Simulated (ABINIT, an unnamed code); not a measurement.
# Lattice dynamics of BaSi2 (P-3m1) in two programs, part 4 of 4

How does BaSi2 (P-3m1) vibrate, and is this structure a minimum?

ABINIT 10.8.3; DFT PBEsol, scalar-relativistic, plane waves, PseudoDojo norm-conserving pseudopotentials.

So far, highest frequency (cm⁻¹): step 7 (interpolated phonon bands) 417.

## (9) A second program

The same cell goes through another code at the same cutoff. The files are of one family, but the unnamed code's library holds files of its own making for some heavy elements, so those for Ba may differ.

This step: DFT PBEsol, scalar-relativistic, plane waves, norm-conserving pseudopotentials of its library (PseudoDojo's, some remade) (unnamed code).

Input file input.yaml:

```yaml
crystal:
  lattice:
    - [4.0447527102, 0.0, 0.0]
    - [-2.0223763551, 3.5028585991, 0.0]
    - [0.0, 0.0, 5.1917532691]
  atoms:
    - { symbol: Ba, position: [0.0, 0.0, 0.0] }
    - { symbol: Si, position: [0.3333333333, 0.6666666667, 0.4439354224] }
    - { symbol: Si, position: [0.6666666667, 0.3333333333, 0.5560645776] }
kpoints:
  mp_grid: { grid: [12, 12, 8] }
hamiltonian:
  xc: pbesol
  pseudopotentials: { kind: nc, accuracy: standard }
scf:
  occupations: { method: gaussian, width: 0.27211 }
output:
  eigenvalues: true
basis:
  ecutwfc: 585.045
phonons:
  method: dfpt
  qmesh: [3, 3, 2]
  temperatures: { t_max: 1000, t_step: 50 }
  qpath:
    path:
      - [[0.0, 0.0, 0.0], [0.5, 0.0, 0.0], [0.33333333, 0.33333333, 0.0], [0.0, 0.0, 0.0], [0.0, 0.0, 0.5], [0.5, 0.0, 0.5], [0.33333333, 0.33333333, 0.5], [0.0, 0.0, 0.5]]
      - [[0.5, 0.0, 0.5], [0.5, 0.0, 0.0]]
      - [[0.33333333, 0.33333333, 0.5], [0.33333333, 0.33333333, 0.0]]
    npoints: 10
  electrical_resistivity: { temperatures: [77, 300], mesh: [24, 24, 16] }
```

Run with:

```bash
> dft run input.yaml --threads 16 --pin off --max-ram 32768MiB --backend cpu --events-out ev --progress --plain --runs-dir out
```

Numbers of over 12 decimals in the logs are rounded to 6 here.

The log of the run:

```text
Warning: basis.ecutwfc = 585.045 eV is below the records' recommended 770 eV, and the density's cutoff is lower with it unless basis.ecutrho_ratio is high enough to keep the records' density cutoff: compare with a run at a higher cutoff
Warning: phonons: the dynamical matrix that this run interpolates holds no multipole term above the dipole-dipole one, and a site of this crystal is no centre of inversion, so its interpolated transverse optical and acoustic branches and sound speeds can stay off near Gamma, and the density of states and the thermodynamics with them. What a run solves at a wave vector of phonons.qpoints, Gamma apart, where the deck admits one, is free of this, and under fd what a larger phonons.supercell samples
Engine: dft, aarch64-unknown-linux-gnu
Pseudopotentials: kind: nc
Pseudopotential: Ba, nc, valence charge 10, recommended cutoff 770 eV (normal), Ba.nc.paw (PseudoDojo's, or run here from an input of PseudoDojo's; its table is named by hamiltonian.pseudopotentials.accuracy)
Pseudopotential: Si, nc, valence charge 4, recommended cutoff 489.804952 eV (normal), Si.nc.paw (PseudoDojo's, or run here from an input of PseudoDojo's; its table is named by hamiltonian.pseudopotentials.accuracy)
Functional definition: PBEsol
  exchange = pbesol_x
  correlation = pbesol_c
Crystal: 3 atoms, lattice volume = 73.558 Å³
Basis set: ecut = 585.045 eV, 2331 PW (Γ), exchange–correlation on 64×64×90 points (8 copies of the dense FFT grid, shifted against one another)
Bands: 13, of which v1, the nominal top of the filled ones, is band 9 counted from 1 (8 counted from 0)
Symmetry: 12 space group operations
k-points: 131 of 1152
Non-local potential: Ba, projectors of the file, l = 0: 2, l = 1: 2, l = 2: 2, l = 3: 2
Non-local potential: Si, projectors of the file, l = 0: 2, l = 1: 2, l = 2: 2
Initial density: superposition of atomic densities (chi_scale 0.1, normalization cell, long waves kept (reshape's long-wave potential 0.00 eV rms))
Initial wavefunctions: pseudopotential atomic-orbital guess
Functional: x = pbesol(κ = 0.804, μ = 0.123457), c = pbesol(β = 0.046)
SCF iter   1: F=—  HF=-994.061283 eV  |F-HF|=—  |Δ(HF+E_count)|=         —  Δρ=2.90e-2  dr2=1.55e0  ethr=3.10e-3  ⟨swp⟩=10.0  Hψ=15625  notcnv=0
preconditioner: auto → none  [metal: Δε(μ)=0.019 eV  Ē_g=10.010 eV  σ=0.272 eV  W_gap=0.04  n_scr=8 (ndim 8)  ℏωp=17.3 eV  f_vac=0.000  D(μ)=0.76/eV (n_scr^D=2)  sad-step TF]
SCF iter   2: F=—  HF=-993.784469 eV  |F-HF|=—  |Δ(HF+E_count)|=   2.77e-1  Δρ=1.81e-2  dr2=6.37e-1  ethr=3.10e-3  ⟨swp⟩=1.1  Hψ=2762  notcnv=0
SCF iter   3: F=—  HF=-993.601746 eV  |F-HF|=—  |Δ(HF+E_count)|=   1.83e-1  Δρ=2.16e-3  dr2=4.85e-3  ethr=3.10e-3  ⟨swp⟩=2.5  Hψ=3029  notcnv=0
SCF iter   4: F=—  HF=-993.601725 eV  |F-HF|=—  |Δ(HF+E_count)|=   2.11e-5  Δρ=7.67e-4  dr2=6.93e-4  ethr=2.69e-5  ⟨swp⟩=2.4  Hψ=3845  notcnv=0
SCF iter   5: F=—  HF=-993.601611 eV  |F-HF|=—  |Δ(HF+E_count)|=   1.14e-4  Δρ=2.09e-4  dr2=1.10e-4  ethr=3.85e-6  ⟨swp⟩=2.8  Hψ=2967  notcnv=0
SCF iter   6: F=—  HF=-993.601586 eV  |F-HF|=—  |Δ(HF+E_count)|=   2.49e-5  Δρ=3.88e-5  dr2=2.47e-6  ethr=6.10e-7  ⟨swp⟩=2.1  Hψ=2147  notcnv=0
SCF iter   7: F=—  HF=-993.601583 eV  |F-HF|=—  |Δ(HF+E_count)|=   2.81e-6  Δρ=7.91e-6  dr2=5.08e-8  ethr=1.37e-8  ⟨swp⟩=2.8  Hψ=2881  notcnv=0
SCF iter   8: F=—  HF=-993.601582 eV  |F-HF|=—  |Δ(HF+E_count)|=   8.44e-7  Δρ=1.02e-6  dr2=7.95e-10  ethr=2.82e-10  ⟨swp⟩=2.4  Hψ=2985  notcnv=0
SCF iter   9: F=—  HF=-993.601582 eV  |F-HF|=—  |Δ(HF+E_count)|=  2.27e-11  Δρ=1.75e-7  dr2=4.52e-11  ethr=4.42e-12  ⟨swp⟩=2.8  Hψ=3129  notcnv=0
SCF iter  10: F=-993.601582 eV  HF=-993.601582 eV  |F-HF|=6.82e-13  |Δ(HF+E_count)|=  5.34e-12  Δρ=3.32e-8  dr2=1.12e-12  ethr=1.00e-12  ⟨swp⟩=12.3  Hψ=13825  notcnv=0
SCF 1 converged in 10 iterations: F = -993.601582 eV  dr2 = 1.12e-12
Initial density: read from a saved state, or passed on in memory by an earlier SCF of this step, an earlier step, the calling program or the single point that the run made first
[...]
eigensolver tolerance schedule: the retry pair's looser diagonalisation over-reported the residual by 62084.46 of it (diagonalisation noise at an unbounded share of the residual, at the tolerance the schedule requests for it); recorded, not acted on — ethr = c·dr2/N_el stays at c = 1.0e-1
preconditioner: auto → none  [metal: Δε(μ)=0.002 eV  Ē_g=9.940 eV  σ=0.272 eV  W_gap=0.00  n_scr=8 (ndim 8)  ℏωp=17.3 eV  f_vac=0.000  D(μ)=1.09/eV (n_scr^D=2)]
[...]
SCF 2 converged in 6 iterations: F = -993.601582 eV  dr2 = 6.15e-12
phonons: the bands overlap, so this run is a metal and interpolates without the dipole-dipole term. If the crystal is really an insulator or semiconductor, its LO-TO splitting is missing
NSCF: frozen V_eff on 131 k-points
NSCF: frozen V_eff on 320 k-points
DFPT response loops at q = (0, 0, 0) (fractional): preconditioner auto → Kerker (q_TF=auto, 2.158 Å⁻¹) (partly filled bands, converged f_vac=0.000); β = 1.00, the filter's whole step (`scf.mixing.beta` (0.50) is not read by the response loops under this deck's `scf.mixing.preconditioner`; to damp them name `kerker` or `kerker_dos`, under which they read `scf.mixing.beta`, and type it under 1.00, their step now; both keys bind the ground state too); Broyden in place of MSR1
NSCF: frozen V_eff on 640 k-points
DFPT response loops at q = (0, 0, -0.5) (fractional): mixed as the last ones told, above
NSCF: frozen V_eff on 1248 k-points
DFPT response loops at q = (0, 0.333333, 0) (fractional): mixed as the last ones told, above
NSCF: frozen V_eff on 1248 k-points
DFPT response loops at q = (0, 0.333333, -0.5) (fractional): mixed as the last ones told, above
NSCF: frozen V_eff on 1176 k-points
DFPT response loops at q = (0.333333, 0.333333, 0) (fractional): mixed as the last ones told, above
NSCF: frozen V_eff on 1176 k-points
DFPT response loops at q = (0.333333, 0.333333, -0.5) (fractional): mixed as the last ones told, above
SCF iter   1: F=—  HF=-994.061283 eV  |F-HF|=—  |Δ(HF+E_count)|=         —  Δρ=2.90e-2  dr2=1.55e0  ethr=3.10e-3  ⟨swp⟩=10.0  Hψ=15625  notcnv=0
SCF iter   2: F=—  HF=-993.784469 eV  |F-HF|=—  |Δ(HF+E_count)|=   2.77e-1  Δρ=1.81e-2  dr2=6.37e-1  ethr=3.10e-3  ⟨swp⟩=1.1  Hψ=2762  notcnv=0
SCF iter   3: F=—  HF=-993.601746 eV  |F-HF|=—  |Δ(HF+E_count)|=   1.83e-1  Δρ=2.16e-3  dr2=4.85e-3  ethr=3.10e-3  ⟨swp⟩=2.5  Hψ=3029  notcnv=0
SCF iter   4: F=—  HF=-993.601725 eV  |F-HF|=—  |Δ(HF+E_count)|=   2.11e-5  Δρ=7.67e-4  dr2=6.93e-4  ethr=2.69e-5  ⟨swp⟩=2.4  Hψ=3845  notcnv=0
SCF iter   5: F=—  HF=-993.601611 eV  |F-HF|=—  |Δ(HF+E_count)|=   1.14e-4  Δρ=2.09e-4  dr2=1.10e-4  ethr=3.85e-6  ⟨swp⟩=2.8  Hψ=2967  notcnv=0
SCF iter   6: F=—  HF=-993.601586 eV  |F-HF|=—  |Δ(HF+E_count)|=   2.49e-5  Δρ=3.88e-5  dr2=2.47e-6  ethr=6.10e-7  ⟨swp⟩=2.1  Hψ=2147  notcnv=0
SCF iter   7: F=—  HF=-993.601583 eV  |F-HF|=—  |Δ(HF+E_count)|=   2.81e-6  Δρ=7.91e-6  dr2=5.08e-8  ethr=1.37e-8  ⟨swp⟩=2.8  Hψ=2881  notcnv=0
SCF iter   8: F=—  HF=-993.601582 eV  |F-HF|=—  |Δ(HF+E_count)|=   8.44e-7  Δρ=1.02e-6  dr2=7.95e-10  ethr=2.82e-10  ⟨swp⟩=2.4  Hψ=2985  notcnv=0
SCF iter   9: F=—  HF=-993.601582 eV  |F-HF|=—  |Δ(HF+E_count)|=  2.27e-11  Δρ=1.75e-7  dr2=4.52e-11  ethr=4.42e-12  ⟨swp⟩=2.8  Hψ=3129  notcnv=0
SCF iter  10: F=-993.601582 eV  HF=-993.601582 eV  |F-HF|=4.55e-13  |Δ(HF+E_count)|=  9.66e-12  Δρ=3.26e-8  dr2=1.09e-12  ethr=1.00e-12  ⟨swp⟩=3.4  Hψ=4218  notcnv=0
SCF 3 converged in 10 iterations: F = -993.601582 eV  dr2 = 1.09e-12
NSCF: frozen V_eff on 131 k-points
NSCF: frozen V_eff on 131 k-points
[...]
SCF converged after 10 iterations
Free energy (F): -993.601582 eV
Harris-Foulkes:  -993.601582 eV  (|F-HF|=6.82e-13)
Internal energy: -993.561131 eV  (E = F + TS)
E sigma→0 (E₀):  -993.581356 eV
Entropy (-TS):   -0.040451 eV (-13.484 meV/atom)
Fermi energy:    9.075425 eV
--- Per-component energies (eV) ---
  E_band       = -14.387860
  E_kinetic    = 263.213653
  E_local      = -357.776069  (includes V_loc(G=0)·N_el)
  E_nonlocal   = 139.724842
  E_hartree    = 85.766306
  E_xc         = -262.951678
  E_vxc        = -231.082906  (∫ρ·V_xc dr)
  E_ewald      = -861.538186
  E_smearing   = -0.040451  (= −TS)
  E_closure    = 0.000000  (closes the sum)
  Σ components = -993.601582   (vs F -993.601582, Δ=0.00e0)
--- Band table (eV; the first three rows and the last of 131) ---
  k-point 0: bands = [... 5 lower, 6.3628, 7.1035, 7.1035, 8.0508, 9.1798, 10.9785, 10.9785, 12.6213]
  k-point 1: bands = [... 5 lower, 5.9741, 7.1316, 7.1316, 8.4061, 9.2277, 10.7255, 10.7255, 12.3697]
  k-point 2: bands = [... 5 lower, 5.2804, 7.2035, 7.2035, 8.9890, 9.4328, 10.2935, 10.2935, 11.8729]
  k-point 130: bands = [... 5 lower, 0.8032, 4.9633, 7.7626, 7.7626, 11.1435, 12.4907, 12.4907, 13.2770]
--- Phonons (Γ-DFPT): 4 representative perturbations + reference (Σ response iterations 14) ---
  ASR residual: 4.015e-5 → 0.000e0 eV/Å²; symmetrization residual: 1.157e-7 eV/Å²
  ASR residual per site (eV/Å²): 4.01e-5 1.92e-5 1.92e-5
  Γ frequencies (cm⁻¹): 0.00 0.00 0.00 143.20 143.20 172.64 177.29 416.50 416.50
--- Phonons (arbitrary-q DFPT): 6 irreducible q on the 3×3×2 mesh ---
  q = [0.0000, 0.0000, 0.0000] (star 1, of the zone-centre solve; hermiticity 2.38e-8, symmetrization 2.56e-15): -0.00 -0.00 0.00 143.20 143.20 172.64 177.29 416.50 416.50
  q = [0.0000, 0.0000, -0.5000] (star 1, 4 solved perturbations in 902 linear systems a pass and spin channel, the states on 320 of 1152 k-point pairs; hermiticity 3.57e-10, symmetrization 6.22e-14, the responses' own estimated error 1.2e-7 eV/Å²): 76.20 80.98 80.98 124.85 124.85 170.68 170.94 416.63 416.63
  q = [0.0000, 0.3333, 0.0000] (star 6, 6 solved perturbations on 624 of 1152 k-point pairs; hermiticity 8.36e-10, symmetrization 3.05e-10, the responses' own estimated error 1.3e-7 eV/Å²): 77.75 80.03 93.99 159.00 161.31 172.73 254.56 376.51 391.47
  q = [0.0000, 0.3333, -0.5000] (star 6, 6 solved perturbations on 624 of 1152 k-point pairs; hermiticity 2.27e-9, symmetrization 1.24e-9, the responses' own estimated error 1.3e-7 eV/Å²): 75.95 77.11 90.53 159.89 165.91 175.01 253.33 372.79 389.83
  q = [0.3333, 0.3333, 0.0000] (star 2, 4 solved perturbations in 1600 linear systems a pass and spin channel, the states on 588 of 1152 k-point pairs; hermiticity 2.39e-8, symmetrization 1.20e-8, the responses' own estimated error 1.1e-7 eV/Å²): 80.23 80.23 88.45 167.74 167.74 200.00 311.54 311.54 376.62
  q = [0.3333, 0.3333, -0.5000] (star 2, 4 solved perturbations in 1600 linear systems a pass and spin channel, the states on 588 of 1152 k-point pairs; hermiticity 7.85e-8, symmetrization 3.93e-8, the responses' own estimated error 1.2e-7 eV/Å²): 88.54 98.76 98.76 172.44 172.44 196.13 313.12 313.12 372.11
  sum rule: each row above includes the acoustic sum rule's correction from the zone centre's row sums; it moved no ω² by more than (0.43 cm⁻¹)²
  mesh force constants: q→R imaginary residual 0.00e0; ASR residual 4.015e-5 → 0.000e0 eV/Å²; symmetrization residual 7.105e-15 eV/Å²
  interpolated dispersion: 93 rows × 9 modes
  density of states and harmonic sums: on the 18×18×12 q-mesh, interpolated from the force constants of a 3×3×2 supercell (no non-analytic term)
  largest difference from the sums on the solved wave vectors: F 4.23e-2 eV, S 5.66e-5 and C_V 1.43e-5 eV/K
  zero-point energy: 0.108877 eV/cell   skipped modes (ω ≤ 0): 3   left out of the sums: 8.57e-5 of the cell's modes: C_V's classical limit lies that fraction below 3 k_B per atom; for a crystal, a wire or a layer, F and S can be off by more, and a phonons.interpolated_qmesh denser along its periods is the remedy for the sampling
--- Electrical resistivity: potentials and phonons of a 3×3×2 supercell ---
  scattering by harmonic phonons alone, with no dipole-dipole term; scattering by other electrons, impurities, surfaces and spin disorder is left out, and so is spin–orbit coupling
  the resistivity is that of a variational response, whose dependence on the energy is improved iteratively
  at the Fermi level of each mesh (of a tensor a third of its trace):
           mesh   spin    states/(eV spin)  plasma energy (eV)         λ      λ_tr    ħω_log (meV)
       24×24×16                     0.5306              4.1731    0.4409    0.4349          19.122
        12×12×8                     0.5168              4.0293    0.4268    0.4231          19.229
          6×6×4                     0.4163              3.5833    0.3213    0.3137          19.540
  resistivity on the deck's mesh, µΩ·cm:
     T (K)       trace/3  mesh converged            xx            yy            zz    lowest order   relaxation time
     77.00      3.7917e0              no      2.8713e0      2.8713e0      5.6323e0        4.2669e0          3.7419e0
    300.00      3.0619e1              no      2.3161e1      2.3161e1      4.5535e1        3.1012e1          3.0685e1
  mean free path at 77 K (of a tensor a third of its trace): 64.0 nm by what each carries, 56.6 by the Fermi surface alone
  Hall coefficient in a weak field at 77 K (a third of the trace): -1.999e-10 m³/C (as a tensor it moves by 6.0 % between the two finest meshes); by each state's relaxation time: -1.910e-10 m³/C; by a constant relaxation time: -2.067e-10 m³/C
  mean free path at 300 K (of a tensor a third of its trace): 7.55 nm by what each carries, 7.02 by the Fermi surface alone
  Hall coefficient in a weak field at 300 K (a third of the trace): -2.123e-10 m³/C (as a tensor it moves by 5.5 % between the two finest meshes); by each state's relaxation time: -2.079e-10 m³/C; by a constant relaxation time: -2.077e-10 m³/C
  the resistivity times a path that all electrons share, by the Fermi surface of the deck's mesh alone (a third of the trace): 2.053e-15 Ω·m²
  not converged in the mesh (λ; λ_tr; the resistivity at 77 K by 4.60 %; the resistivity at 300 K by 5.58 %): between neighbouring meshes, the two finest first, λ moves by 3.20 % and 24.71 %, λ_tr by 2.72 % and 25.96 % and the resistivity by up to 5.58 % and 9.23 %; an estimate, no bound, puts it up to 7.7e-7 % above the Boltzmann equation's exact value after up to 3 iterations (at most 30 are made, fewer where the estimate is under 1.0e-6 % of each spin channel's own resistivity)
  vibrations of 18 cells: unjudged by the run; compare a larger repeat
  the changes of the potential over all sites missed a rigid shift's by 0.00 % (the site terms' by 0.00 %)
  at the force constants' own smearing the fine mesh and the k-points of their solves give squared frequencies that differ by 4.4 % of the larger at the most, at (0, 0, -0.5)
```

Elapsed: 6.3 min, on 16 threads of Arm Neoverse V1, shared host; peak memory 6.9 GiB.

Read from the output:

| Property | Result |
| --- | --- |
| sum-rule residual before enforcement | 4.01e-5 eV/Å² |
| mean frequency | 195.2 cm⁻¹ |
| Debye temperature (second moment) | 419 K |
| logarithmic mean frequency | 163.6 cm⁻¹ |
| highest optical zone-centre mode (no LO-TO term) | 416.5 cm⁻¹ |
| lowest optical zone-centre mode | 143.2 cm⁻¹ |
| lowest mode on the q mesh (acoustic ones at the zone centre apart) | 75.95 cm⁻¹ |
| zero-point energy per atom | 36.29 meV |
| heat capacity at 300 K | 22.77 J/(mol atoms K) |
| vibrational entropy at 300 K | 32.13 J/(mol atoms K) |

## (10) The two compared: ABINIT PseudoDojo and the unnamed code, library NC

Numbers from this step:

```
root-mean-square difference             : 1.59 cm⁻¹
largest difference                      : 4.47 cm⁻¹
root-mean-square difference on the path : 1.5 cm⁻¹
largest difference on the path          : 4.5 cm⁻¹
```

The 12 of 51 modes that differ most. Frequencies side by side:

| q (reciprocal lattice) | mode | ABINIT PseudoDojo (cm⁻¹) | unnamed code, library NC (cm⁻¹) |
| --- | --- | --- | --- |
| 0 0 0 | 6 | 175.6 | 172.6 |
| 0 0 0 | 7 | 180.3 | 177.3 |
| 0.3333 0 0 | 5 | 164.1 | 161.3 |
| 0.3333 0 0 | 6 | 175.2 | 172.7 |
| 0.3333 0.3333 0 | 4 | 170.5 | 167.7 |
| 0.3333 0.3333 0 | 5 | 170.5 | 167.7 |
| 0 0 0.5 | 6 | 172.4 | 170.7 |
| 0 0 0.5 | 7 | 175.4 | 170.9 |
| 0.3333 0 0.5 | 5 | 168.8 | 165.9 |
| 0.3333 0 0.5 | 6 | 177.7 | 175 |
| 0.3333 0.3333 0.5 | 4 | 175.1 | 172.4 |
| 0.3333 0.3333 0.5 | 5 | 175.1 | 172.4 |

At the solved wavevectors the largest difference (acoustic modes at Γ apart) is 1 % of the highest mode, but 3 % of the mode at 175 cm⁻¹ on which it sits.

## (11) What came out

| Item | Value |
| --- | --- |
| space group after relaxation | P-3m1 |
| volume per atom | 24.5 Å³ |
| highest optical zone-centre mode (no LO-TO term) | 416.3 cm⁻¹ |
| lowest optical zone-centre mode | 144.5 cm⁻¹ |
| q mesh | 3×3×2 |
| lowest mode on the q mesh (acoustic ones at the zone centre apart) | 76.5 cm⁻¹ |
| zero-point energy per atom | 36.5 meV |
| heat capacity at 300 K | 22.8 J/(mol atoms K) |
| vibrational entropy at 300 K | 31.9 J/(mol atoms K) |
| imaginary modes on the q mesh | none |
| largest difference from the unnamed code, library NC | 4.47 cm⁻¹ |

What this shows: BaSi2 (P-3m1) is dynamically stable on the 3×3×2 mesh; its spectrum reaches 417 cm⁻¹. At the PBEsol level the optical modes of BaSi2 (P-3m1) at the zone centre run from 144 to 416 cm⁻¹. Along axes with an odd number of divisions the mesh misses the zone-boundary points at one half, where instabilities often lie; those are only interpolated. ABINIT PseudoDojo and the unnamed code, library NC differ by 1.6 cm⁻¹ in the root mean square and by 4.5 cm⁻¹ at most, 1.1 % of the highest mode compared (acoustic modes at Γ left out; ABINIT's values are those before the sum rule); the two use different potentials, and the cell was not relaxed for the second set. These are harmonic frequencies at zero temperature: anharmonic shifts and linewidths and thermal expansion are left out. Spin-orbit coupling is left out, which can matter for the heavy elements here. In a metal the frequencies hang on the k mesh and the smearing, most of all near Kohn anomalies. The unnamed code warns that the cutoff lies 24 % under the one recommended for these files; agreement at one cutoff is not convergence. The total energies of the two programs lie far apart, so at least one potential file in the unnamed code's library differs from the published one read by the first program. Electron-phonon sums were run after this but are left out, since no second program bore their λ out within 30 %; a λ that a log prints is not taken as a result.

[Host names and launcher messages were left out of these logs when they were recorded.]

[Logs are printed without paths, hosts, clocks, repeated set-up lines and the standing remarks that a program may print on its own settings, such as how far it seeks lower states.]

[Hosts, paths, dates, database ids (printed as entryN), source tags and the programs' standing remarks are cut or masked in the printed files.]
